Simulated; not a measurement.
## Li_i (4-fold void) (+1) in a 88-atom cell of Li5SbO5 (C2/m)

Wanted: the geometry of Li_i (4-fold void) at charge +1 in Li5SbO5 (C2/m), and the states that it brings. We take a cell of 88 host atoms with 1 Li put in.

Program: an electronic-structure code. Level of theory: plane-wave PAW DFT, PBEsol and r2SCAN; relaxation and single points of a defect supercell at fixed charge in a uniform background. Results are calculated unless marked as measured.

Report form: the programs' logs are mostly left out.

**1. Set-up**

The cell holds 89 atoms: 41 Li, 8 Sb and 40 O. Cell: a = 10.478 Å, b = 10.478 Å, c = 11.601 Å, α = 107.4°, β = 107.4°, γ = 45.2°. It derives from Li5SbO5 (space group C2/m). Nearest the centre at fractional (0.243, 0.243, 0.294): Li89 at 0.00 Å, Li1 at 2.08 Å, Li3 at 2.08 Å, Li24 at 2.09 Å, Li46 at 2.09 Å, O19 at 2.35 Å, Li4 at 2.59 Å, O53 at 2.60 Å. The cell carries charge +1.

Screening for the image-charge correction: ε∞ = (3.28, 3.42, 3.24), ε0 = principal values (10.17, 11.71, 14.19), from a response run on this crystal (DFPT, PBEsol) at that run's own cell.

The cell's shortest repeat is 8.1 Å.

**2. Geometry, PBEsol**

Random displacements of about 0.05 Å break the site symmetry at the start, so that the relaxation can reach a distorted minimum if there is one. Forces are taken at one point at (¼, ¼, ¼). The cell holds 1 electron fewer than the neutral one, with a uniform background that keeps it neutral on the whole.

Input file qp1.relax/input.yaml:

```yaml
crystal:
  lattice:
    - [9.67252098, -4.02857631, -0.00426999]
    - [9.67252098, 4.02857631, -0.00426999]
    - [-3.76185093, 0.0, 10.97365032]
  atoms:
    - { symbol: Li, position: [0.14416166, 0.14416166, 0.32854629] }
    - { symbol: Li, position: [0.0, 0.0, 0.25] }
    - { symbol: Li, position: [0.34427385, 0.34427385, 0.43001391] }
    - { symbol: Li, position: [0.15572615, 0.15572615, 0.06998609] }
    - { symbol: Li, position: [0.35583834, 0.35583834, 0.17145371] }
    - { symbol: Sb, position: [0.0, 0.0, 0.0] }
    - { symbol: O, position: [0.07251339, 0.07251339, 0.41288109] }
    - { symbol: O, position: [0.25, 0.25, 0.0] }
    - { symbol: O, position: [0.42104472, 0.42104472, 0.34073076] }
    - { symbol: O, position: [0.07895528, 0.07895528, 0.15926924] }
    - { symbol: O, position: [0.42748661, 0.42748661, 0.08711891] }
    - { symbol: Li, position: [0.14416166, 0.14416166, 0.82854629] }
    - { symbol: Li, position: [0.0, 0.0, 0.75] }
    - { symbol: Li, position: [0.34427385, 0.34427385, 0.93001391] }
    - { symbol: Li, position: [0.15572615, 0.15572615, 0.56998609] }
    - { symbol: Li, position: [0.35583834, 0.35583834, 0.67145371] }
    - { symbol: Sb, position: [0.0, 0.0, 0.5] }
    - { symbol: O, position: [0.07251339, 0.07251339, 0.91288109] }
    - { symbol: O, position: [0.25, 0.25, 0.5] }
    - { symbol: O, position: [0.42104472, 0.42104472, 0.84073076] }
    - { symbol: O, position: [0.07895528, 0.07895528, 0.65926924] }
    - { symbol: O, position: [0.42748661, 0.42748661, 0.58711891] }
    - { symbol: Li, position: [0.14416166, 0.64416166, 0.32854629] }
    - { symbol: Li, position: [0.0, 0.5, 0.25] }
    - { symbol: Li, position: [0.34427385, 0.84427385, 0.43001391] }
    - { symbol: Li, position: [0.15572615, 0.65572615, 0.06998609] }
    - { symbol: Li, position: [0.35583834, 0.85583834, 0.17145371] }
    - { symbol: Sb, position: [0.0, 0.5, 0.0] }
    - { symbol: O, position: [0.07251339, 0.57251339, 0.41288109] }
    - { symbol: O, position: [0.25, 0.75, 0.0] }
    - { symbol: O, position: [0.42104472, 0.92104472, 0.34073076] }
    - { symbol: O, position: [0.07895528, 0.57895528, 0.15926924] }
    - { symbol: O, position: [0.42748661, 0.92748661, 0.08711891] }
    - { symbol: Li, position: [0.14416166, 0.64416166, 0.82854629] }
    - { symbol: Li, position: [0.0, 0.5, 0.75] }
    - { symbol: Li, position: [0.34427385, 0.84427385, 0.93001391] }
    - { symbol: Li, position: [0.15572615, 0.65572615, 0.56998609] }
    - { symbol: Li, position: [0.35583834, 0.85583834, 0.67145371] }
    - { symbol: Sb, position: [0.0, 0.5, 0.5] }
    - { symbol: O, position: [0.07251339, 0.57251339, 0.91288109] }
    - { symbol: O, position: [0.25, 0.75, 0.5] }
    - { symbol: O, position: [0.42104472, 0.92104472, 0.84073076] }
    - { symbol: O, position: [0.07895528, 0.57895528, 0.65926924] }
    - { symbol: O, position: [0.42748661, 0.92748661, 0.58711891] }
    - { symbol: Li, position: [0.64416166, 0.14416166, 0.32854629] }
    - { symbol: Li, position: [0.5, 0.0, 0.25] }
    - { symbol: Li, position: [0.84427385, 0.34427385, 0.43001391] }
    - { symbol: Li, position: [0.65572615, 0.15572615, 0.06998609] }
    - { symbol: Li, position: [0.85583834, 0.35583834, 0.17145371] }
    - { symbol: Sb, position: [0.5, 0.0, 0.0] }
    - { symbol: O, position: [0.57251339, 0.07251339, 0.41288109] }
    - { symbol: O, position: [0.75, 0.25, 0.0] }
    - { symbol: O, position: [0.92104472, 0.42104472, 0.34073076] }
    - { symbol: O, position: [0.57895528, 0.07895528, 0.15926924] }
    - { symbol: O, position: [0.92748661, 0.42748661, 0.08711891] }
    - { symbol: Li, position: [0.64416166, 0.14416166, 0.82854629] }
    - { symbol: Li, position: [0.5, 0.0, 0.75] }
    - { symbol: Li, position: [0.84427385, 0.34427385, 0.93001391] }
    - { symbol: Li, position: [0.65572615, 0.15572615, 0.56998609] }
    - { symbol: Li, position: [0.85583834, 0.35583834, 0.67145371] }
    - { symbol: Sb, position: [0.5, 0.0, 0.5] }
    - { symbol: O, position: [0.57251339, 0.07251339, 0.91288109] }
    - { symbol: O, position: [0.75, 0.25, 0.5] }
    - { symbol: O, position: [0.92104472, 0.42104472, 0.84073076] }
    - { symbol: O, position: [0.57895528, 0.07895528, 0.65926924] }
    - { symbol: O, position: [0.92748661, 0.42748661, 0.58711891] }
    - { symbol: Li, position: [0.64416166, 0.64416166, 0.32854629] }
    - { symbol: Li, position: [0.5, 0.5, 0.25] }
    - { symbol: Li, position: [0.84427385, 0.84427385, 0.43001391] }
    - { symbol: Li, position: [0.65572615, 0.65572615, 0.06998609] }
    - { symbol: Li, position: [0.85583834, 0.85583834, 0.17145371] }
    - { symbol: Sb, position: [0.5, 0.5, 0.0] }
    - { symbol: O, position: [0.57251339, 0.57251339, 0.41288109] }
    - { symbol: O, position: [0.75, 0.75, 0.0] }
    - { symbol: O, position: [0.92104472, 0.92104472, 0.34073076] }
    - { symbol: O, position: [0.57895528, 0.57895528, 0.15926924] }
    - { symbol: O, position: [0.92748661, 0.92748661, 0.08711891] }
    - { symbol: Li, position: [0.64416166, 0.64416166, 0.82854629] }
    - { symbol: Li, position: [0.5, 0.5, 0.75] }
    - { symbol: Li, position: [0.84427385, 0.84427385, 0.93001391] }
    - { symbol: Li, position: [0.65572615, 0.65572615, 0.56998609] }
    - { symbol: Li, position: [0.85583834, 0.85583834, 0.67145371] }
    - { symbol: Sb, position: [0.5, 0.5, 0.5] }
    - { symbol: O, position: [0.57251339, 0.57251339, 0.91288109] }
    - { symbol: O, position: [0.75, 0.75, 0.5] }
    - { symbol: O, position: [0.92104472, 0.92104472, 0.84073076] }
    - { symbol: O, position: [0.57895528, 0.57895528, 0.65926924] }
    - { symbol: O, position: [0.92748661, 0.92748661, 0.58711891] }
    - { symbol: Li, position: [0.242796, 0.242796, 0.293623] }
  host:
    repeats: [2, 2, 2]
    atoms:
      - { symbol: Li, position: [0.28832333, 0.28832333, 0.65709259] }
      - { symbol: Li, position: [0.0, 0.0, 0.5] }
      # ... 9 more atoms of the perfect host
total_charge: 1
basis:
  ecutwfc: 420
  xc_grid: 2
hamiltonian:
  xc: pbesol
kpoints:
  mp_grid: { grid: [1, 1, 1], shift: [0.25, 0.25, 0.25] }
scf:
  occupations: { method: fixed }
  max_iter: 100
output:
  forces: true
  charged_corrections:
    epsilon: [3.28, 3.42, 3.24]
    static_epsilon: [[14.06, 0.0, 0.71], [0.0, 11.71, 0.0], [0.71, 0.0, 10.3]]
    defect_position: [0.242796, 0.242796, 0.293623]
relax:
  f_tol: 0.02
  max_steps: 80
  random_displacement: { amplitude: 0.05, seed: 9433 }
checkpoint:
  write: "../qp1.relax.run"
  compress: false
  write_wavefunctions: true
  write_every: 100000
```

Launch:

```console
dft run input.yaml --threads 4 --pin off --max-ram 7536MiB --backend cpu --events-out ev --progress --plain --runs-dir out
```

It took 3.1 min on 4 threads of Arm Neoverse V1, shared host; peak memory 1.9 GiB; 12 min of CPU time.

The steps of the relaxation:

```
step  energy less that of the first step (eV)  largest force component (eV/Å)
   1                                   0.0000                          2.8322
   2                                  -2.0916                          0.9281
   3                                  -2.5939                          0.3725
   4                                  -2.7697                          0.1770
   5                                  -2.9110                          0.2294
   6                                  -3.0075                          0.0874
   7                                  -3.0231                          0.0442
   8                                  -3.0070                          0.0762
   9                                  -3.0263                          0.0196
  10                                  -3.0256                          0.0318
  11                                  -3.0266                          0.0090
```

Relaxation steps 8, 10 were tried and not accepted.

The atoms that moved most (Å, from the sites as typed, ahead of the random displacement, the mean shift of all atoms taken out):

```
atom      dx      dy      dz  length
Li89  -0.399  -0.006   0.578   0.703
 O85   0.044   0.000  -0.439   0.441
 Li1  -0.389  -0.003  -0.144   0.415
 O53   0.066  -0.311   0.001   0.318
 O31   0.047   0.291  -0.007   0.295
 O19   0.025  -0.003   0.264   0.265
 Li3   0.213  -0.004   0.079   0.227
 Li2  -0.181   0.044   0.002   0.186
```

The largest force component ends at 0.0090 eV/Å, within the tolerance of 0.02 eV/Å. The energy fell by 3.03 eV, counted from the randomly displaced start.

Neighbours of Li89 at the end:

```
atom  distance (Å)
 O19         1.962
 O53         2.034
 O31         2.051
 Li1         2.058
 Li3         2.290
 O51         2.464
 O29         2.481
Li46         2.540
Li24         2.555
```

**3. Single point**

Defect states can disperse in a cell of this size, so the energy is taken again at a 2×2×2 shifted mesh, on the relaxed structure. This run also reports how far each state near the gap is spread.

The sampling is now a 2×2×2 shifted mesh.

Input file qp1.point/input.yaml:

```yaml
crystal:
  checkpoint: "../qp1.relax.run"
  host: checkpoint
total_charge: 1
basis:
  ecutwfc: 420
  xc_grid: 2
hamiltonian:
  xc: pbesol
kpoints:
  mp_grid: { grid: [2, 2, 2], shift: [0.5, 0.5, 0.5] }
scf:
  occupations: { method: fermi_dirac, width: 0.01 }
  max_iter: 100
output:
  forces: true
  eigenvalues: true
  charged_corrections:
    epsilon: [3.28, 3.42, 3.24]
    static_epsilon: [[14.06, 0.0, 0.71], [0.0, 11.71, 0.0], [0.71, 0.0, 10.3]]
    defect_position: [0.242796, 0.242796, 0.293623]
  eigenstates: { localisation: true }
  populations: true
  band_densities: [{ bands: [v1, v1] }, { bands: [c1, c1] }]
  write_density: true
  write_potential: true
  volumetric_format: npy
checkpoint:
  read: "../qp1.relax.run"
  write: "../qp1.point.run"
  compress: false
  write_wavefunctions: false
  write_every: 100000
```

It took 2.4 min on 4 threads; peak memory 5 GiB; 8.8 min of CPU time.

Under PBEsol at a 2×2×2 shifted mesh the largest force component on this structure is 0.04 eV/Å.

States next to the filling edge at the first k-point, on the run's own zero (eigenstates.tsv). The participation number counts the atoms that a state is spread over, of 89; bands count from 0.

```
spin  band  energy (eV)  occupation  participation  largest share on  share
both   235        4.913        2.00           31.9                O9   0.06
both   236        4.922        2.00           16.3               O41   0.11
both   237        4.969        2.00           17.5               O52   0.12
both   238        4.985        2.00           21.1               O74   0.09
both   239        5.002        2.00           10.1               O74   0.18
both   240        5.019        2.00           12.6               O52   0.16
both   241        8.554        0.00           43.0              Sb61   0.07
both   242        8.951        0.00           43.3              Sb72   0.06
both   243        9.034        0.00           30.5              Sb83   0.08
both   244        9.310        0.00           35.6              Sb72   0.07
both   245        9.888        0.00           14.2              Li89   0.16
```

Under PBEsol at the first k-point of a 2×2×2 shifted mesh, the highest filled state is spread over 13 of 89 atoms, and the lowest empty one, 3.54 eV above it, is spread over 43 of 89 atoms.

Löwdin populations of the atoms near the centre, and their excess over far atoms of the same element, which can also hold differences between inequivalent host sites (the log counts sites from 0):

```
atom  distance from the centre (Å)  electrons  excess
Li89                          0.70      2.242  -0.013
Li46                          2.25      2.249  -0.006
Li24                          2.25      2.249  -0.006
 Li3                          2.29      2.275   0.020
 O53                          2.33      7.056   0.013
 O31                          2.35      7.056   0.013
 Li1                          2.44      2.268   0.013
 O51                          2.49      7.065   0.022
```

Smooth density of the highest filled band in the ac plane at fractional y = 0.243, through the centre, with atoms of O and Li within 0.45 Å of it.

Ten steps, logarithmic in the rise over the least value, from '0' (0.00 Å⁻³) to '9' (0.12 Å⁻³), each cell a mean:
```
00002589620000000001599520000
00001355310000000003687410011
00000011000000010002343100010
11110000000000111000110000000
12110000000000111000000000000
01000000000000000000000000000
00000000000000000000000000000
00000000000000000000000000000
00000000000000000000000000000
00000000000000000000001100000
00000001000000000000134200000
00000011100000000000134200000
00000000000000000000134200000
00000000000000000000011000000
00000000000000000000000000000
00000000000000000000000000000
00000000000000000000000000000
00000000000000000000000000000
00000000000011100000000000011
10000000000012110000000000122
10000001110011100000000000111
00000024542000000000123210000
00000148973000011001467630000
00000269841000000002699610000
```
Columns run along a (10.5 Å), rows up along c (11.6 Å). Atoms in or near the plane, at fractional coordinates: O at (0.25, 0.01), O at (0.26, 0.52), O at (0.75, 0.99), O at (0.75, 0.51), Li at (0.23, 0.35).

Smooth density of the lowest empty band in the ac plane at fractional y = 0.243, through the centre, with atoms of O and Li within 0.45 Å of it.

Ten even steps from '0' (0.000 Å⁻³) to '9' (0.051 Å⁻³), each cell a mean:
```
00000001000000000000011000000
00000000000000000000000000000
00000000000000000000000000000
00000000000000000000000000000
00000000000000000000000000000
00000000000000000000000000000
00000000000000000000000000000
00000000000000000000000000000
00000000000000000000000000000
00000000000000000000000000000
00000002520000000000000000000
00000017920000000000023000000
00000001100000000000011000000
00000000000000000000000000000
00000000000000000000000000000
00000000000000000000000000000
01000000000000000000000000000
00000000000000000000000000000
00000000000000000000000000000
00000000000000000000000000000
00000000000000000000000000000
00000000000000000000000000000
00000000000000000000000000000
00000002200000000000011000000
```
Columns run along a (10.5 Å), rows up along c (11.6 Å). Atoms in or near the plane, at fractional coordinates: O at (0.25, 0.01), O at (0.26, 0.52), O at (0.75, 0.99), O at (0.75, 0.51), Li at (0.23, 0.35).

Electrostatic potential energy in the ac plane at fractional y = 0.243, through the centre, with atoms of O and Li within 0.45 Å of it. With pseudopotentials it is smooth inside the atoms' cores, unlike the true potential.

Ten even steps from '_' (-24 eV) to '@' (10 eV), each cell a mean:
```
@@@@@@@@@@%%::..==%%@@@@@@@@@@@@@@@@@@%%..____==@@@@@@@@@@
@@@@@@@@@@@@@@@@@@@@@@%%%%@@@@@@@@@@@@@@**==**@@@@%%%%%%@@
@@@@@@@@@@@@@@@@@@@@@@%%%%@@@@@@@@%%@@@@@@@@@@@@@@%%%%@@@@
@@%%%%%%@@@@@@@@@@@@@@@@@@@@@@@@%%##%%@@@@@@@@@@@@@@@@@@@@
@@%%%%@@@@@@@@@@@@@@@@@@@@@@@@@@%%%%@@@@@@@@@@@@@@@@@@@@@@
@@@@@@@@@@@@@@@@@@@@@@@@@@@@@@@@@@@@@@@@@@@@@@@@@@@@@@@@@@
@@@@@@@@@@@@@@@@@@@@@@@@@@@@@@@@@@@@@@@@@@@@@@@@@@@@@@@@@@
@@@@@@@@@@@@@@@@@@@@@@@@%%@@@@@@@@@@@@@@@@@@@@@@@@@@%%%%@@
@@@@@@%%%%@@@@@@@@@@@@@@%%@@@@@@@@%%%%%%@@@@@@@@@@@@%%%%@@
@@%%##**%%@@@@%%##%%@@@@@@@@@@@@%%**##%%@@@@@@@@@@@@@@@@@@
@@%%####%%@@**..__--@@@@@@@@@@@@%%**##@@@@==..::%%@@@@@@@@
@@@@@@@@@@@@..____--@@@@@@@@@@@@@@@@@@@@++______##@@@@@@@@
@@@@@@@@@@@@++--++%%@@@@@@@@@@@@@@@@@@@@**....**@@@@%%%%@@
@@@@@@@@@@@@%%%%%%@@@@@@%%@@@@@@@@@@@@@@@@@@@@@@@@%%##%%@@
@@@@@@@@@@##----++%%%%@@@@@@@@@@@@@@@@@@@@@@@@@@@@%%%%%%@@
@@@@@@@@##--____==%%@@@@@@@@@@@@%%%%%%@@@@@@@@@@@@@@@@@@@@
@@@@@@@@##==::==##%%@@@@@@@@@@@@%%%%@@@@@@@@@@@@@@@@@@@@@@
@@@@@@@@%%%%%%%%%%@@@@@@@@@@@@@@@@@@@@@@@@@@@@@@@@@@@@@@@@
@@@@@@@@@@@@@@@@@@@@@@@@@@@@@@@@@@@@@@@@@@@@@@@@@@@@@@@@@@
@@@@@@@@@@@@@@@@@@@@@@@@%%@@@@@@@@@@@@@@@@@@@@@@@@@@@@@@@@
@@@@@@%%%%@@@@@@@@@@@@@@%%@@@@@@@@@@%%@@@@@@@@@@@@@@@@@@@@
@@@@##**%%@@@@@@@@@@@@@@@@@@@@@@%%####%%@@@@@@@@@@@@@@@@@@
@@%%####%%@@**::..++@@@@@@@@@@@@%%##%%@@@@%%**%%@@@@@@@@@@
@@@@%%@@@@%%..____--@@@@@@@@@@@@@@@@@@@@++____::%%@@@@@@@@
```
Columns run along a (10.5 Å; values clipped at the 3rd and 97th percentile), rows up along c (11.6 Å). Atoms in or near the plane, at fractional coordinates: O at (0.25, 0.01), O at (0.26, 0.52), O at (0.75, 0.99), O at (0.75, 0.51), Li at (0.23, 0.35).

(Part 1 of 2 ends here.)

[Logs are printed without paths, hosts, clocks, repeated set-up lines and the standing remarks that a program may print on its own settings, such as how far it seeks lower states.]

[Hosts, paths, dates, database ids (printed as entryN), source tags and the programs' standing remarks are cut or masked in the printed files.]

[A defect's name tells the site on which it was built; relaxed atoms can leave that site.]

[For some hosts the program warned that the k-mesh of the response run may be too coarse for force constants and the static dielectric constant; such warnings are not shown here.]
